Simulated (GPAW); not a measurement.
# Second-order optical response of GaAs

How strongly does GaAs double the frequency of light?

Calculated with GPAW 26.7.0; DFT, PBE, plane-wave PAW (GPAW data sets), scalar-relativistic, independent-particle second-harmonic generation.

## Step 1: The starting structure

The structure is cubic, space group F-43m (No. 216). The conventional cell has a = 5.654 Å, b = 5.654 Å, c = 5.654 Å, α = 90.00°, β = 90.00°, γ = 90.00°. Nearest to As lie 4 Ga at 2.45 Å. Nearest to Ga lie 4 As at 2.45 Å. Farther neighbours are not listed.

## Step 2: Ground state

First the ground state: is it a metal or has it a gap?

This step: DFT, PBE, plane-wave PAW (GPAW data sets), scalar-relativistic, ground state (GPAW 26.7.0).

File gs.py:

```python
from ase import Atoms
from ase.dft.bandgap import bandgap
from gpaw import GPAW, PW, FermiDirac

atoms = Atoms(['As', 'Ga'],
              cell=[[0.000000000000, 2.826850000000, 2.826850000000],
                    [2.826850000000, 0.000000000000, 2.826850000000],
                    [2.826850000000, 2.826850000000, 0.000000000000]],
              scaled_positions=[[0.750000000000, 0.750000000000, 0.750000000000],
                                [0.000000000000, 0.000000000000, 0.000000000000]],
              pbc=[True, True, True])
atoms.calc = GPAW(mode=PW(500), xc='PBE', kpts={'size': (7, 7, 7), 'gamma': True},
                  occupations=FermiDirac(0.05), maxiter=150, txt='gs.txt')
print('energy (eV)', atoms.get_potential_energy())
print('Fermi level (eV)', atoms.calc.get_fermi_level())
print('valence electrons', atoms.calc.get_number_of_electrons())
print('gap (eV)', bandgap(atoms.calc, output=None)[0])
print('direct gap (eV)', bandgap(atoms.calc, direct=True, output=None)[0])
atoms.calc.write('gs.gpw')
```

Started as:

```
$ OMP_NUM_THREADS=1 python gs.py
```

Numbers of over 12 decimals in the logs are rounded to 6 here.

The log of the run:

```text
__  _  _
 | _ |_)|_||  |
 |__||  | ||/\| - 26.7.0

Versions:
  Python: 3.12.14
  ASE:    3.29.0
  Numpy:  2.5.5
  Scipy:  1.18.1
  Libxc:  7.0.0

Input parameters:
  mode=PW(ecut=500.0),
  kpts=MonkhorstPack(size=(7, 7, 7), gamma=True),
  maxiter=150,
  occupations=Occupations(name='fermi-dirac', width=0.05, fixmagmom=False),
  xc=XC(name='PBE')

Diagonalizing LCAO Hamiltonian
Converting LCAO to pw mode

[...]
|          1 |         4.924 |     1.997 |
|          2 |         4.924 |     1.997 |
[...]
|          6 |         8.695 |     0.000 |
|          7 |         8.695 |     0.000 |

Gap: 0.586 eV
Transition (v -> c):
  (s=0, k=0, n=3, [0.00, 0.00, 0.00]) -> (s=0, k=0, n=4, [0.00, 0.00, 0.00])
No difference between direct/indirect transitions

--- standard output ---
energy (eV) -8.223014
Fermi level (eV) 5.244616
valence electrons 8.0
gap (eV) 0.585943
direct gap (eV) 0.585943
[key lines of the parts left out:]
Converged in 8 steps
Free energy:      -8.223024
dipole moment: (-10.954578, -10.954578, -10.954578)  # |e|*Ang
```

Wall time 3.9 s (1 thread of Arm Neoverse V2, shared host); peak memory 0.13 GiB.

Numbers from this step:

```
energy                 : -8.223 eV
Fermi energy           : 5.245 eV
gap on the k-mesh      : 0.5859 eV
direct gap on the mesh : 0.5859 eV
electrons              : 8
```

There is a gap, 0.59 eV on this mesh (points off the mesh can give less).

## Step 3: Momentum matrix elements

Second-order sums need momentum matrix elements between all pairs of bands on a mesh that isn't folded by the point group.

This step: DFT, PBE, plane-wave PAW (GPAW data sets), scalar-relativistic, bands at fixed density, momentum matrix elements (GPAW 26.7.0).

File nlo.py:

```python
from ase.dft.bandgap import bandgap
from gpaw import GPAW, FermiDirac
from gpaw.nlopt.matrixel import make_nlodata

calc = GPAW('gs.gpw').fixed_density(kpts={'size': (10, 10, 10), 'gamma': False}, nbands=22, convergence={'bands': 16},
                                    occupations=FermiDirac(0.001), symmetry={'point_group': False, 'time_reversal': True}, txt='nlo.txt')
print('gap (eV)', bandgap(calc, output=None)[0])
print('direct gap (eV)', bandgap(calc, direct=True, output=None)[0])
print('top band over the Fermi level (eV)', min(calc.get_eigenvalues(kpt=k)[15] for k in range(len(calc.get_ibz_k_points()))) - calc.get_fermi_level())
calc.write('nlo.gpw', mode='all')
make_nlodata('nlo.gpw', ni=0, nf=16).write('mml.npz')
```

Started as:

```
$ OMP_NUM_THREADS=1 python nlo.py
```

The log of the run:

```text
Diagonalizing LCAO Hamiltonian
Converting LCAO to pw mode
convergence criteria:
- Maximum integral of absolute [eigenst]ate change: 4e-08 eV^2 / valence electron
maximum number of iterations: 150

SCF iterations
|iter     |      energy | eigst |  dens |
|iter:   1||             | +2.67 |       |
|iter:   2||             | +1.08 |       |
|iter:   3||             | -1.26 |       |
|iter:   4||             | -2.98 |       |
|iter:   5||             | -4.80 |       |
|iter:   6||             | -6.25 |       |
|iter:   7||             | -7.51c|       |
SCF steps: 7
  __  _  _
[...]
Versions:
  Python: 3.12.14
  ASE:    3.29.0
  Numpy:  2.5.5
  Scipy:  1.18.1
  Libxc:  7.0.0

Input parameters:
  mode=PW(ecut=500.0),
  convergence={'bands': 16},
  gpts=array([21, 21, 21]),
  kpts=MonkhorstPack(size=(10, 10, 10), gamma=False),
  maxiter=150,
  nbands=22,
  occupations=Occupations(name='fermi-dirac', width=0.001, fixmagmom=False),
  parallel={},
  symmetry=Symmetry(point_group=False),
  xc=XC(name='PBE')

--- standard output ---
gap (eV) 1.106921
direct gap (eV) 1.117161
top band over the Fermi level (eV) 15.970079
At least 0.01 GB of memory is required on master.
Calculating momentum matrix elements for spin channel 0.
5.570054s |----------------------------------------| Time: 2.686s
```

It took 2.4 min on 1 thread; peak memory 0.51 GiB.

Read-outs, printed or worked out from the files:

```
direct gap on the mesh : 1.117 eV
```

## Step 4: Second-harmonic generation

The second-order response, which needs sums over three bands.

This step: DFT, PBE, plane-wave PAW (GPAW data sets), scalar-relativistic, independent-particle second-harmonic generation (GPAW 26.7.0).

File shg.py:

```python
import numpy as np
from gpaw.mpi import world
from gpaw.nlopt.basic import NLOData
from gpaw.nlopt.shg import get_shg

nlodata = NLOData.load('mml.npz', comm=world)
w = np.linspace(0.05, 6, 121)
for pol in ['xyz']:
    x = get_shg(nlodata, freqs=w, eta=0.05, pol=pol, eshift=0, gauge='lg', out_name=f'shg_{pol}.npy')
    np.savetxt(f'shg_{pol}.txt', np.c_[w, x[1].real * 1e12, x[1].imag * 1e12], fmt='%.5g', header='eV, Re and Im chi(2) in pm/V')
```

Started as:

```
$ OMP_NUM_THREADS=1 python shg.py
```

The log of the run:

```text

--- standard output ---
Calculating SHG spectrum (in 1 cores).
Calculation in the lg gauge for element xyz.
At least 35.16 MB of memory is required.
15.128493s |----------------------------------------| Time: 7.448s
```

Wall time 8.1 s (1 thread); peak memory 0.1 GiB.

Read-outs, printed or worked out from the files:

```
largest chi(2) component at low energy : 357.4 pm/V
largest chi(2) at a resonance          : 1263 pm/V
```

Sum at mesh points, not converged in k. Table of |χ(2)(−2ω;ω,ω)|, xyz by pump photon energy:

```
pump photon energy (eV)  |χ(2)(−2ω;ω,ω)|, xyz (pm/V)
                    0.2                          386
                    0.4                          543
                    0.6                          582
                    0.8                          332
                    1.0                          796
                    1.2                          619
                    1.4                          689
                    1.6                          745
                    1.8                         1103
                    2.0                          632
                    2.2                          865
                    2.4                          487
                    2.6                          447
                    2.8                          348
                    3.0                          313
                    3.2                          160
                    3.4                          144
                    3.6                         52.5
                    3.8                          146
                    4.0                          139
                    4.2                          444
                    4.4                          231
                    4.6                         97.2
                    4.8                         91.9
                    5.0                         80.9
                    5.2                         26.4
                    5.4                          107
                    5.6                         42.5
                    5.8                         46.1
                    6.0                         7.19
```

## Step 5: Results

| Quantity | Value |
| --- | --- |
| largest chi(2) component at low energy (second-harmonic generation, xyz) | 357 pm/V |

**Reading.** The largest component at low energy is 357 pm/V; the highest resonance of the components run reaches 1263 pm/V on the program's fine grid, a height that hangs on mesh and broadening. Heights and fine structure depend on the k-mesh and the broadening typed. These are independent-particle sums without local fields or excitons, and a gap that is too small makes χ(2) too large. Besides steps told in other documents, this task had 1 run with a known fault of program or setting; those not told in a step above aren't shown.

[Machine, clock and banner lines and Python warnings are left out of the logs.]

[Logs are printed without paths, hosts, clocks, repeated set-up lines and the standing remarks that a program may print on its own settings, such as how far it seeks lower states.]

[Hosts, paths, dates, database ids (printed as entryN), source tags and the programs' standing remarks are cut or masked in the printed files.]
